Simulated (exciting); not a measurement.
Consider SnS, space group Fm-3m.

```xyz
2
Lattice="0.0000 2.9000 2.9000 2.9000 0.0000 2.9000 2.9000 2.9000 0.0000" Properties=species:S:1:pos:R:3 pbc="T T T"
Sn    2.9000    2.9000    2.9000
S     0.0000    0.0000    0.0000
```

Absorber: atom 2, with 6 Sn at 2.90 Å (octahedral, site symmetry m-3m). Method: exciting, all-electron LAPW+lo, LDA, exchange and screened direct term (singlet BSE), 4×4×4 shifted k points, 19 conduction bands, |G+q| up to 3 bohr⁻¹ (2.5 in the exchange term), full RPA screening with nempty = 41, Lorentzian half width 0.45 eV.

What does the S L₂,₃ spectrum look like, and is there a bound core exciton?

Bound core exciton? Undecided on this mesh: the first bright state (over 5 % of the brightest) lies at -0.17 eV from the Kohn–Sham onset. Maxima (height): 2.9 eV (0.21), 10.5 eV (1.00) and 14.1 eV (0.93).

Energy from the Kohn–Sham onset, core level to the lowest empty state found on the meshes used; Im ε in relative units:

```csv
E (eV),Im ε
-2.0,0.02
-1.5,0.03
-1.0,0.04
-0.5,0.08
0.0,0.14
0.5,0.16
1.0,0.18
1.5,0.19
2.0,0.19
2.5,0.20
3.0,0.21
3.5,0.18
4.0,0.17
4.5,0.17
5.0,0.17
5.5,0.20
6.0,0.24
6.5,0.28
7.0,0.32
7.5,0.39
8.0,0.50
8.5,0.61
9.0,0.73
9.5,0.85
10.0,0.94
10.5,1.00
11.0,0.96
11.5,0.87
12.0,0.79
12.5,0.75
13.0,0.78
13.5,0.84
14.0,0.92
14.5,0.89
15.0,0.86
15.5,0.85
16.0,0.82
16.5,0.81
17.0,0.80
17.5,0.78
18.0,0.78
18.5,0.70
```

A mesh of 64 points doesn't converge binding energies, and fine structure above the first lines is partly noise of the mesh. Exchange and the short-range direct term aren't converged in the kernel cutoff. The zero comes from the shifted mesh, which comes near the band minimum without meeting it. The conduction states carry no spin here, so the exchange coupling to the spinor core hole is only partly held. The Kohn–Sham onset, 151 eV, is no photon energy (tabulated edge of the element: 162.5 eV): the scale needs a rigid shift. No quasiparticle correction widens the gap or stretches the bands. Vibrations and energy-dependent lifetimes are left out. The structure is a published determination, not relaxed.

Wall times in the study that this comes from, which may hold more runs than are used here (exciting, LDA, LAPW, SnS, 2 atoms, k-mesh 4×4×4), all on 2 MPI ranks of AMD EPYC 9R14 (Zen 4), shared host:

| run | empty bands | runs | wall time |
| --- | --- | --- | --- |
| SCF | – | 2 | 12 s each |
| core-level BSE | 19 | 1 | 27 min |

Each time is that of one step. Some steps read the files of earlier runs, which need not all be listed here.

[Banner, clock and machine lines of the logs are left out without a mark of their own.]

[Logs are printed without paths, hosts, clocks, repeated set-up lines and the standing remarks that a program may print on its own settings, such as how far it seeks lower states.]

[Hosts, paths, dates, database ids (printed as entryN), source tags and the programs' standing remarks are cut or masked in the printed files.]
